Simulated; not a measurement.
**Charge state −1 of V_O in Al2O3 (R-3c)**

How does the lattice of Al2O3 (R-3c) respond to V_O at charge −1, and which states lie at the filling edge? The model is a cell of 90 host atoms with 1 O taken out.

Calculated with an electronic-structure code; plane-wave PAW DFT, PBEsol; relaxation and single points of a defect supercell at fixed charge in a uniform background.

### 1. Starting point

The cell holds 89 atoms: 36 Al and 53 O. Cell: a = 8.268 Å, b = 8.268 Å, c = 13.013 Å, α = 90.0°, β = 90.0°, γ = 120.0°. It derives from Al2O3 (space group R-3c). Nearest the centre at fractional (0.537, 0.435, 0.417): Al27 at 1.86 Å, Al35 at 1.86 Å, Al14 at 1.97 Å, Al5 at 1.97 Å, O63 at 2.53 Å, O38 at 2.53 Å, O50 at 2.62 Å, O49 at 2.62 Å. The cell carries charge −1.

The host's dielectric constants go in as inputs: (3.29, 3.29, 3.26) for the electrons alone, (9.66, 9.66, 11.75) with the ions, from a response run on this crystal (DFPT, PBEsol) at that run's own cell.

The cell's shortest repeat is 8.3 Å.

The total moment is held at 1 μB.

### 2. Geometry, PBEsol

Random displacements of about 0.05 Å break the site symmetry at the start, so that the relaxation can reach a distorted minimum if there is one. Forces are taken at one point at (¼, ¼, ¼). The cell holds 1 electron more than the neutral one, with a uniform background that keeps it neutral on the whole. The electron count is odd, so at least one spin is unpaired; this run locks the moment at 1 μB.

File qm1_M1.relax/input.yaml:

```yaml
crystal:
  lattice:
    - [7.15995799, 4.13380367, 0.0]
    - [-7.15995799, 4.13380367, 0.0]
    - [0.0, 0.0, 13.01286761]
  atoms:
    - { symbol: Al, position: [0.0, 0.0, 0.6479532] }
    - { symbol: Al, position: [0.0, 0.33333333, 0.98128653] }
    - { symbol: Al, position: [0.0, 0.66666667, 0.31461986] }
    - { symbol: Al, position: [0.33333333, 0.0, 0.98128653] }
    - { symbol: Al, position: [0.33333333, 0.33333333, 0.31461986] }
    - { symbol: Al, position: [0.33333333, 0.66666667, 0.6479532] }
    - { symbol: Al, position: [0.66666667, 0.0, 0.31461986] }
    - { symbol: Al, position: [0.66666667, 0.33333333, 0.6479532] }
    - { symbol: Al, position: [0.66666667, 0.66666667, 0.98128653] }
    - { symbol: Al, position: [0.0, 0.0, 0.8520468] }
    - { symbol: Al, position: [0.0, 0.33333333, 0.18538014] }
    - { symbol: Al, position: [0.0, 0.66666667, 0.51871347] }
    - { symbol: Al, position: [0.33333333, 0.0, 0.18538014] }
    - { symbol: Al, position: [0.33333333, 0.33333333, 0.51871347] }
    - { symbol: Al, position: [0.33333333, 0.66666667, 0.8520468] }
    - { symbol: Al, position: [0.66666667, 0.0, 0.51871347] }
    - { symbol: Al, position: [0.66666667, 0.33333333, 0.8520468] }
    - { symbol: Al, position: [0.66666667, 0.66666667, 0.18538014] }
    - { symbol: Al, position: [0.0, 0.0, 0.1479532] }
    - { symbol: Al, position: [0.0, 0.33333333, 0.48128653] }
    - { symbol: Al, position: [0.0, 0.66666667, 0.81461986] }
    - { symbol: Al, position: [0.33333333, 0.0, 0.48128653] }
    - { symbol: Al, position: [0.33333333, 0.33333333, 0.81461986] }
    - { symbol: Al, position: [0.33333333, 0.66666667, 0.1479532] }
    - { symbol: Al, position: [0.66666667, 0.0, 0.81461986] }
    - { symbol: Al, position: [0.66666667, 0.33333333, 0.1479532] }
    - { symbol: Al, position: [0.66666667, 0.66666667, 0.48128653] }
    - { symbol: Al, position: [0.0, 0.0, 0.3520468] }
    - { symbol: Al, position: [0.0, 0.33333333, 0.68538014] }
    - { symbol: Al, position: [0.0, 0.66666667, 0.01871347] }
    - { symbol: Al, position: [0.33333333, 0.0, 0.68538014] }
    - { symbol: Al, position: [0.33333333, 0.33333333, 0.01871347] }
    - { symbol: Al, position: [0.33333333, 0.66666667, 0.3520468] }
    - { symbol: Al, position: [0.66666667, 0.0, 0.01871347] }
    - { symbol: Al, position: [0.66666667, 0.33333333, 0.3520468] }
    - { symbol: Al, position: [0.66666667, 0.66666667, 0.68538014] }
    - { symbol: O, position: [0.23138944, 0.1019439, 0.08333333] }
    - { symbol: O, position: [0.23138944, 0.43527723, 0.41666667] }
    - { symbol: O, position: [0.23138944, 0.76861056, 0.75] }
    - { symbol: O, position: [0.56472277, 0.1019439, 0.41666667] }
    - { symbol: O, position: [0.56472277, 0.43527723, 0.75] }
    - { symbol: O, position: [0.56472277, 0.76861056, 0.08333333] }
    - { symbol: O, position: [0.8980561, 0.1019439, 0.75] }
    - { symbol: O, position: [0.8980561, 0.43527723, 0.08333333] }
    - { symbol: O, position: [0.8980561, 0.76861056, 0.41666667] }
    - { symbol: O, position: [0.12944554, 0.23138944, 0.91666667] }
    - { symbol: O, position: [0.12944554, 0.56472277, 0.25] }
    - { symbol: O, position: [0.12944554, 0.8980561, 0.58333333] }
    - { symbol: O, position: [0.46277887, 0.23138944, 0.25] }
    - { symbol: O, position: [0.46277887, 0.56472277, 0.58333333] }
    - { symbol: O, position: [0.46277887, 0.8980561, 0.91666667] }
    - { symbol: O, position: [0.7961122, 0.23138944, 0.58333333] }
    - { symbol: O, position: [0.7961122, 0.56472277, 0.91666667] }
    - { symbol: O, position: [0.7961122, 0.8980561, 0.25] }
    - { symbol: O, position: [0.2038878, 0.1019439, 0.75] }
    - { symbol: O, position: [0.2038878, 0.43527723, 0.08333333] }
    - { symbol: O, position: [0.2038878, 0.76861056, 0.41666667] }
    - { symbol: O, position: [0.53722113, 0.1019439, 0.08333333] }
    - { symbol: O, position: [0.53722113, 0.76861056, 0.75] }
    - { symbol: O, position: [0.87055446, 0.1019439, 0.41666667] }
    - { symbol: O, position: [0.87055446, 0.43527723, 0.75] }
    - { symbol: O, position: [0.87055446, 0.76861056, 0.08333333] }
    - { symbol: O, position: [0.23138944, 0.12944554, 0.41666667] }
    - { symbol: O, position: [0.23138944, 0.46277887, 0.75] }
    - { symbol: O, position: [0.23138944, 0.7961122, 0.08333333] }
    - { symbol: O, position: [0.56472277, 0.12944554, 0.75] }
    - { symbol: O, position: [0.56472277, 0.46277887, 0.08333333] }
    - { symbol: O, position: [0.56472277, 0.7961122, 0.41666667] }
    - { symbol: O, position: [0.8980561, 0.12944554, 0.08333333] }
    - { symbol: O, position: [0.8980561, 0.46277887, 0.41666667] }
    - { symbol: O, position: [0.8980561, 0.7961122, 0.75] }
    - { symbol: O, position: [0.1019439, 0.2038878, 0.25] }
    - { symbol: O, position: [0.1019439, 0.53722113, 0.58333333] }
    - { symbol: O, position: [0.1019439, 0.87055446, 0.91666667] }
    - { symbol: O, position: [0.43527723, 0.2038878, 0.58333333] }
    - { symbol: O, position: [0.43527723, 0.53722113, 0.91666667] }
    - { symbol: O, position: [0.43527723, 0.87055446, 0.25] }
    - { symbol: O, position: [0.76861056, 0.2038878, 0.91666667] }
    - { symbol: O, position: [0.76861056, 0.53722113, 0.25] }
    - { symbol: O, position: [0.76861056, 0.87055446, 0.58333333] }
    - { symbol: O, position: [0.1019439, 0.23138944, 0.58333333] }
    - { symbol: O, position: [0.1019439, 0.56472277, 0.91666667] }
    - { symbol: O, position: [0.1019439, 0.8980561, 0.25] }
    - { symbol: O, position: [0.43527723, 0.23138944, 0.91666667] }
    - { symbol: O, position: [0.43527723, 0.56472277, 0.25] }
    - { symbol: O, position: [0.43527723, 0.8980561, 0.58333333] }
    - { symbol: O, position: [0.76861056, 0.23138944, 0.25] }
    - { symbol: O, position: [0.76861056, 0.56472277, 0.58333333] }
    - { symbol: O, position: [0.76861056, 0.8980561, 0.91666667] }
  host:
    repeats: [1, 1, 1]
    atoms:
      - { symbol: Al, position: [0.0, 0.0, 0.6479532] }
      - { symbol: Al, position: [0.0, 0.33333333, 0.98128653] }
      # ... 88 more atoms of the perfect host
total_charge: -1
basis:
  ecutwfc: 420
  xc_grid: 2
hamiltonian:
  xc: pbesol
  pseudopotentials: { kind: paw, paw: { folder: soft_1 }, xc_functional: pbe }
kpoints:
  mp_grid: { grid: [1, 1, 1], shift: [0.25, 0.25, 0.25] }
magnetization:
  spin_polarized: true
  initial_magnetization: 1
  spin_locking: { lock_magnetization: hard }
scf:
  occupations: { method: fixed }
  max_iter: 80
output:
  forces: true
  charged_corrections:
    epsilon: [3.29, 3.29, 3.26]
    static_epsilon: [9.66, 9.66, 11.75]
    defect_position: [0.537221, 0.435277, 0.416667]
relax:
  f_tol: 0.02
  max_steps: 80
  random_displacement: { amplitude: 0.05, seed: 6620 }
checkpoint:
  write: "../qm1_M1.relax.run"
  compress: false
  write_wavefunctions: true
  write_every: 100000
```

Run with:

```sh
$ dft run input.yaml --threads 4 --pin off --max-ram 7536MiB --backend cpu --events-out ev --progress --plain --runs-dir out
```

Numbers of over 12 decimals in the logs are rounded to 6 here.

The log of the run:

```text
[... repeated set-up lines and file paths are left out, and long positions are rounded to six places ...]
Engine: dft, aarch64-unknown-linux-gnu
Pseudopotentials: kind: paw
Pseudopotential: Al, paw, valence charge 3, recommended cutoff 420 eV (normal), soft_1/Al.paw
Pseudopotential: O, paw, valence charge 6, recommended cutoff 420 eV (normal), soft_1/O.paw
Functional definition: PBEsol
  exchange = pbesol_x
  correlation = pbesol_c
Crystal: 89 atoms, lattice volume = 770.306 Å³
Basis set: ecut = 420 eV, 15025 PW (Γ), exchange–correlation on 120×120×180 points (8 copies of the dense FFT grid, shifted against one another)
Bands: 303, of which v1, the nominal top of the filled ones, is band 214 counted from 1 (213 counted from 0)
Symmetry: 1 space group operations
k-points: 1
Non-local potential: Al, projectors of the file, l = 0: 2, l = 1: 2, l = 2: 1
Non-local potential: O, projectors of the file, l = 0: 2, l = 1: 2, l = 2: 1
PAW form: soft (Blöchl's): semilocal exchange-correlation on the pseudo side does not see the compensation charge
PAW frozen core: Al, regenerated for the run's functional, and the local potential with it (the file was generated under x = pbe(κ = 0.804, μ = 0.219515), c = pbe(β = 0.066725))
PAW frozen core: O, regenerated for the run's functional, and the local potential with it (the file was generated under x = pbe(κ = 0.804, μ = 0.219515), c = pbe(β = 0.066725))
PAW one-centre angular grid: Al, 110 points (default); XC on 64 Gauss nodes
PAW one-centre angular grid: O, 110 points (default); XC on 64 Gauss nodes
Initial density: superposition of atomic densities (chi_scale 0.1, normalization cell, long waves kept (reshape's long-wave potential 0.27 eV rms))
Starting moments: Σ|m| = 1 μB on 89 of 89 sites
Initial wavefunctions: pseudopotential atomic-orbital guess
Functional: x = pbesol(κ = 0.804, μ = 0.123457), c = pbesol(β = 0.046)
SCF iter   1: F=—  HF=-48755.003491 eV  |F-HF|=—  |Δ(HF+E_count)|=         —  Δρ=5.55e-2 (↑5.51e-2 ↓5.55e-2)  dr2=9.29e1  dr2_m=4.95e-2  M=1.000 μB ∫|m|=1.004 μB  β_m=0.30  ethr=3.10e-3  ⟨swp⟩=5.0  Hψ=1828  notcnv=0  defer=174
preconditioner: auto → Resta (q_TF=auto, 2.473 Å⁻¹)  ε∞=3.3  [insulator: Δε(μ)=0.072 eV  Ē_g=18.186 eV  n_scr=196 (ndim 8)  ℏωp=27.6 eV  f_vac=0.000  ε∞_Penn≈3.3]
spin=Collinear: Resta preconditioning applied to the charge; magnetization (m = ρ↑ − ρ↓) channel mixes plain (no charge-response kernel on spin).
SCF iter   2: F=—  HF=-48735.705228 eV  |F-HF|=—  |Δ(HF+E_count)|=    1.93e1  Δρ=2.75e-2 (↑2.71e-2 ↓2.75e-2)  dr2=2.41e1  dr2_m=2.32e-2  M=1.000 μB ∫|m|=1.005 μB  β_m=0.44  ethr=3.10e-3  ⟨swp⟩=3.0  Hψ=1023  notcnv=0  defer=168
SCF iter   3: F=—  HF=-48729.478797 eV  |F-HF|=—  |Δ(HF+E_count)|=    6.23e0  Δρ=1.17e-2 (↑1.15e-2 ↓1.17e-2)  dr2=2.15e0  dr2_m=4.04e-3  M=1.000 μB ∫|m|=1.028 μB  β_m=0.65  ethr=3.10e-3  ⟨swp⟩=2.5  Hψ=869  notcnv=0  defer=174
SCF iter   4: F=—  HF=-48729.099455 eV  |F-HF|=—  |Δ(HF+E_count)|=   3.79e-1  Δρ=3.13e-3 (↑3.13e-3 ↓2.25e-3)  dr2=3.57e-1  dr2_m=5.88e-3  M=1.000 μB ∫|m|=1.029 μB  β_m=0.60  ethr=5.05e-4  ⟨swp⟩=2.0  Hψ=627  notcnv=0  defer=175
SCF iter   5: F=—  HF=-48729.061946 eV  |F-HF|=—  |Δ(HF+E_count)|=   3.75e-2  Δρ=6.37e-4 (↑5.85e-4 ↓6.37e-4)  dr2=6.58e-3  dr2_m=7.76e-5  M=1.000 μB ∫|m|=1.033 μB  β_m=0.64  ethr=8.35e-5  ⟨swp⟩=4.0  Hψ=744  notcnv=0  defer=175
SCF iter   6: F=—  HF=-48729.065309 eV  |F-HF|=—  |Δ(HF+E_count)|=   3.36e-3  Δρ=2.65e-4 (↑2.65e-4 ↓2.59e-4)  dr2=1.26e-3  dr2_m=2.18e-5  M=1.000 μB ∫|m|=1.033 μB  β_m=0.74  ethr=1.54e-6  ⟨swp⟩=2.0  Hψ=878  notcnv=0  defer=175
SCF iter   7: F=—  HF=-48729.066083 eV  |F-HF|=—  |Δ(HF+E_count)|=   7.73e-4  Δρ=6.56e-5 (↑6.56e-5 ↓5.56e-5)  dr2=9.93e-5  dr2_m=1.19e-6  M=1.000 μB ∫|m|=1.034 μB  β_m=0.81  ethr=2.96e-7  ⟨swp⟩=2.0  Hψ=811  notcnv=0  defer=175
SCF iter   8: F=—  HF=-48729.066104 eV  |F-HF|=—  |Δ(HF+E_count)|=   2.17e-5  Δρ=2.91e-5 (↑2.91e-5 ↓2.85e-5)  dr2=1.95e-5  dr2_m=3.83e-8  M=1.000 μB ∫|m|=1.034 μB  β_m=0.76  ethr=2.33e-8  ⟨swp⟩=2.0  Hψ=797  notcnv=0  defer=175
SCF iter   9: F=-48729.066102 eV  HF=-48729.066103 eV  |F-HF|=1.03e-6  |Δ(HF+E_count)|=   1.15e-6  Δρ=1.01e-5 (↑1.01e-5 ↓9.77e-6)  dr2=2.50e-6  dr2_m=4.52e-9  M=1.000 μB ∫|m|=1.034 μB  ethr=2.34e-9  ⟨swp⟩=4.0  Hψ=1408  notcnv=0
SCF 1 converged in 9 iterations: F = -48729.066102 eV  dr2 = 2.50e-6
  greatest PAW one-centre occupation: 0.866 electrons in one spin orbital (limit 2), on the O atom at site 62 (counted from 0), in its partial waves of l = 0
relax step   1: F+E_penalty+E_count = -48729.06610214 eV  Δ(F+E_penalty+E_count) = +0.000e0 eV  max|allowed force component| = 1.799e0 eV/Å  Δτ_max = 0.0000 Å  (9 SCF iters, dr2 threshold 1.00e-5 eV, accepted)
[... the SCF cycles and remarks between the steps are left out from here to the last step ...]
relax step   2: F+E_penalty+E_count = -48730.68111974 eV  Δ(F+E_penalty+E_count) = -1.615e0 eV  max|allowed force component| = 1.326e0 eV/Å  Δτ_max = 0.0954 Å  (5 SCF iters, dr2 threshold 1.00e-4 eV, accepted)
relax step   3: F+E_penalty+E_count = -48731.78547787 eV  Δ(F+E_penalty+E_count) = -1.104e0 eV  max|allowed force component| = 7.667e-1 eV/Å  Δτ_max = 0.2000 Å  (6 SCF iters, dr2 threshold 1.00e-4 eV, accepted)
relax step   4: F+E_penalty+E_count = -48731.93642599 eV  Δ(F+E_penalty+E_count) = -1.509e-1 eV  max|allowed force component| = 6.034e-1 eV/Å  Δτ_max = 0.2000 Å  (6 SCF iters, dr2 threshold 1.00e-4 eV, accepted)
relax step   5: F+E_penalty+E_count = -48732.04779404 eV  Δ(F+E_penalty+E_count) = -1.114e-1 eV  max|allowed force component| = 2.235e-1 eV/Å  Δτ_max = 0.0363 Å  (5 SCF iters, dr2 threshold 1.00e-4 eV, accepted)
relax step   6: F+E_penalty+E_count = -48732.00588193 eV  Δ(F+E_penalty+E_count) = +4.191e-2 eV  max|allowed force component| = 7.773e-1 eV/Å  Δτ_max = 0.1957 Å  (6 SCF iters, dr2 threshold 6.85e-6 eV, rejected (line search))
relax step   7: F+E_penalty+E_count = -48732.07894934 eV  Δ(F+E_penalty+E_count) = -3.116e-2 eV  max|allowed force component| = 1.563e-1 eV/Å  Δτ_max = 0.0779 Å  (8 SCF iters, accepted)
relax step   8: F+E_penalty+E_count = -48732.03971791 eV  Δ(F+E_penalty+E_count) = +3.923e-2 eV  max|allowed force component| = 3.764e-1 eV/Å  Δτ_max = 0.0919 Å  (7 SCF iters, dr2 threshold 3.35e-6 eV, rejected (line search))
relax step   9: F+E_penalty+E_count = -48732.08396826 eV  Δ(F+E_penalty+E_count) = -5.019e-3 eV  max|allowed force component| = 3.856e-2 eV/Å  Δτ_max = 0.0426 Å  (8 SCF iters, accepted)
relax step  10: F+E_penalty+E_count = -48732.08450891 eV  Δ(F+E_penalty+E_count) = -5.407e-4 eV  max|allowed force component| = 2.600e-2 eV/Å  Δτ_max = 0.0104 Å  (6 SCF iters, accepted)
SCF iter   1: F=—  HF=-48732.084021 eV  |F-HF|=—  |Δ(HF+E_count)|=         —  Δρ=1.10e-4 (↑1.10e-4 ↓1.05e-4)  dr2=3.03e-4  dr2_m=3.82e-6  M=1.000 μB ∫|m|=1.058 μB  β_m=0.30  ethr=7.16e-7  ⟨swp⟩=5.0  Hψ=1173  notcnv=0  defer=175
SCF iter   2: F=—  HF=-48732.083968 eV  |F-HF|=—  |Δ(HF+E_count)|=   5.29e-5  Δρ=7.60e-5 (↑7.60e-5 ↓7.28e-5)  dr2=1.45e-4  dr2_m=2.03e-6  M=1.000 μB ∫|m|=1.058 μB  β_m=0.62  ethr=7.09e-8  ⟨swp⟩=1.0  Hψ=622  notcnv=0  defer=169
SCF iter   3: F=—  HF=-48732.083924 eV  |F-HF|=—  |Δ(HF+E_count)|=   4.46e-5  Δρ=1.75e-5 (↑1.75e-5 ↓1.67e-5)  dr2=6.23e-6  dr2_m=6.65e-8  M=1.000 μB ∫|m|=1.059 μB  β_m=0.60  ethr=3.40e-8  ⟨swp⟩=2.0  Hψ=756  notcnv=0  defer=169
SCF iter   4: F=—  HF=-48732.084647 eV  |F-HF|=—  |Δ(HF+E_count)|=   7.23e-4  Δρ=5.52e-6 (↑5.52e-6 ↓5.47e-6)  dr2=5.80e-7  dr2_m=8.41e-9  M=1.000 μB ∫|m|=1.059 μB  β_m=0.78  ethr=1.46e-9  ⟨swp⟩=2.5  Hψ=796  notcnv=0  defer=169
SCF iter   5: F=-48732.084646 eV  HF=-48732.084647 eV  |F-HF|=2.86e-8  |Δ(HF+E_count)|=   3.56e-8  Δρ=1.38e-6 (↑1.38e-6 ↓1.37e-6)  dr2=4.12e-8  dr2_m=2.48e-10  M=1.000 μB ∫|m|=1.059 μB  ethr=2.34e-11  ⟨swp⟩=4.0  Hψ=1474  notcnv=0
SCF 11 converged in 5 iterations: F = -48732.084646 eV  dr2 = 4.12e-8
relax step  11: F+E_penalty+E_count = -48732.08464649 eV  Δ(F+E_penalty+E_count) = -1.376e-4 eV  max|allowed force component| = 1.918e-2 eV/Å  Δτ_max = 0.0057 Å  (5 SCF iters, accepted)
NSCF: frozen V_eff on 1 k-points
the band table was solved once a step of the walk had ended and its energy, with any forces and stress, was formed, with the checks that follow a solve (3102 applications of the Hamiltonian). They found nothing against the state; [...]
SCF converged after 5 iterations
Magnetization: 1.0000 μB (214.0000 up, 213.0000 down)
Absolute magnetization: 1.0616 μB (∫|ρ↑−ρ↓|, with the PAW one-centre terms)
Spin contamination: 0.0033 ħ² per cell (⟨S²⟩ above its minimum at these occupations)
Per-site moments (μB) at R_I (Å): [(7.471253193512069e-5, 0.765994), (2.9617452794388502e-5, 0.768316), (-0.000152589, 0.769701), [... 86 left out ...]
Free energy (F): -48732.084646 eV
Harris-Foulkes:  -48732.084647 eV  (|F-HF|=2.86e-8)
Internal energy: -48732.084646 eV  (E = F + TS)
E sigma→0 (E₀):  -48732.084646 eV
Fermi energy:    13.059473 (↑ 13.059473, ↓ 9.596759) eV
--- Per-component energies (eV) ---
  E_band       = 478.019768
  E_kinetic    = 10064.501040
  E_local      = -17708.914408  (includes V_loc(G=0)·N_el)
  E_nonlocal   = 3131.586477
  E_hartree    = 6730.249439
  E_xc         = -5201.875132
  E_vxc        = -6010.142279  (∫ρ·V_xc dr)
  E_paw        = -24793.579951  (= ΣΔE_a)
  E_vpaw       = -2459.551214  (= ΣTr[D̂ρ^β])
  E_aug_tail   = 0.041989  (compensation charges beyond the density's cutoff)
  E_ewald      = -20956.653366
  E_core_change = 2.559266  (= ΣΔE_core)
  E_smearing   = -0.000000  (= −TS)
  E_closure    = 0.000000  (closes the sum)
  E_deformation_potential = -18.430377  (in the stress; not in F)
  Σ components = -48732.084646   (vs F -48732.084646, Δ=0.00e0)
--- Forces (eV/Å), atoms counted from 1 ---
  atom   1  Al    -0.00270048    -0.00313724    -0.00211954
  atom   2  Al    -0.00215808    -0.00074631    -0.00102100
  [... 2 atoms left out ...]
  atom   5  Al    -0.00343205     0.00139629    -0.00475068
  [... 8 atoms left out ...]
  atom  14  Al    -0.00001338    -0.00392630     0.00069932
  [... 12 atoms left out ...]
  atom  27  Al    -0.00843154     0.00946097     0.00445159
  [... 7 atoms left out ...]
  atom  35  Al     0.00707761    -0.01917592    -0.00115230
  [... 2 atoms left out ...]
  atom  38  O      0.00222032     0.00008062     0.00479830
  [... 10 atoms left out ...]
  atom  49  O      0.00005675    -0.00814538     0.00334689
  atom  50  O      0.00895971    -0.00069720    -0.00783225
  [... 12 atoms left out ...]
  atom  63  O     -0.00123280     0.00298765    -0.00928928
  [... 11 atoms left out ...]
  atom  75  O     -0.00151167     0.00797949     0.00358167
  [... 12 atoms left out ...]
  atom  88  O      0.00113339    -0.01169458     0.01610284
  [... 1 atom left out ...]
  max |Σ_I F_I| component: 3.81e-5 eV/Å
--- Charged-cell corrections in eV (Makov–Payne, q = -1.000 e, ε = [9.660, 9.660, 11.750]) ---
  F (periodic)     = -48732.084646  (uncorrected; the corrections below are reported, never added to it)
  E_corr1          = +0.203317  (monopole, q²α_M/2ε̄L, of the cell on which ε is isotropic)
  F Makov-Payne    = -48731.881330  (F + E_corr1; no measured alignment; for a localised charge, not one spread in a band: unchecked)
  no potential alignment in this run, which stands beside a crystal: run the host's input off dft write-host-input, and read the two finished runs by dft place-levels (neither reads a slab, a wire or a sheet, whose cell leaves a vacuum)
--- Band table (eV) ---
  k-point 0 ↑: bands = ["-11.4475", "-11.1753", "-11.1101", "-11.0772", [... 295 left out ...] "20.5137", "20.5515", "20.5986", "20.6374"]
  k-point 0 ↓: bands = ["-11.4444", "-11.1690", "-11.1080", "-11.0731", [... 295 left out ...] "20.5380", "20.5667", "20.6118", "20.6533"]
--- Relaxed structure (11 steps of the walk, 9 accepted, 0 SCFs on fresh bases) ---
  F+E_penalty+E_count = -48732.08464649 eV   max|allowed force component| = 1.918e-2 eV/Å
  atoms:
    - { symbol: Al, position: [0.002367, 0.001823, 0.646779] }
    - { symbol: Al, position: [-0.000135, 0.331905, 0.981252] }
    [... 2 atoms left out ...]
    - { symbol: Al, position: [0.329100, 0.322953, 0.311873] }
    [... 8 atoms left out ...]
    - { symbol: Al, position: [0.337105, 0.335863, 0.512694] }
    [... 12 atoms left out ...]
    - { symbol: Al, position: [0.670925, 0.666818, 0.478223] }
    [... 7 atoms left out ...]
    - { symbol: Al, position: [0.642856, 0.367662, 0.378310] }
    [... 2 atoms left out ...]
    - { symbol: O, position: [0.231399, 0.436375, 0.416157] }
    [... 10 atoms left out ...]
    - { symbol: O, position: [0.453906, 0.223758, 0.242542] }
    - { symbol: O, position: [0.464498, 0.564404, 0.583258] }
    [... 12 atoms left out ...]
    - { symbol: O, position: [0.219321, 0.119615, 0.417472] }
    [... 11 atoms left out ...]
    - { symbol: O, position: [0.438128, 0.207357, 0.581771] }
    [... 12 atoms left out ...]
    - { symbol: O, position: [0.779133, 0.569346, 0.590368] }
    [... 1 atom left out ...]
```

Elapsed: 3.7 min, on 4 threads of Arm Neoverse V1, shared host; peak memory 2.7 GiB; 14 min of CPU time.

(Part 1 of 2 ends here.)

[Logs are printed without paths, hosts, clocks, repeated set-up lines and the standing remarks that a program may print on its own settings, such as how far it seeks lower states.]

[Hosts, paths, dates, database ids (printed as entryN), source tags and the programs' standing remarks are cut or masked in the printed files.]

[A defect's name tells the site on which it was built; relaxed atoms can leave that site.]

[For some hosts the program warned that the k-mesh of the response run may be too coarse for force constants and the static dielectric constant; such warnings are not shown here.]
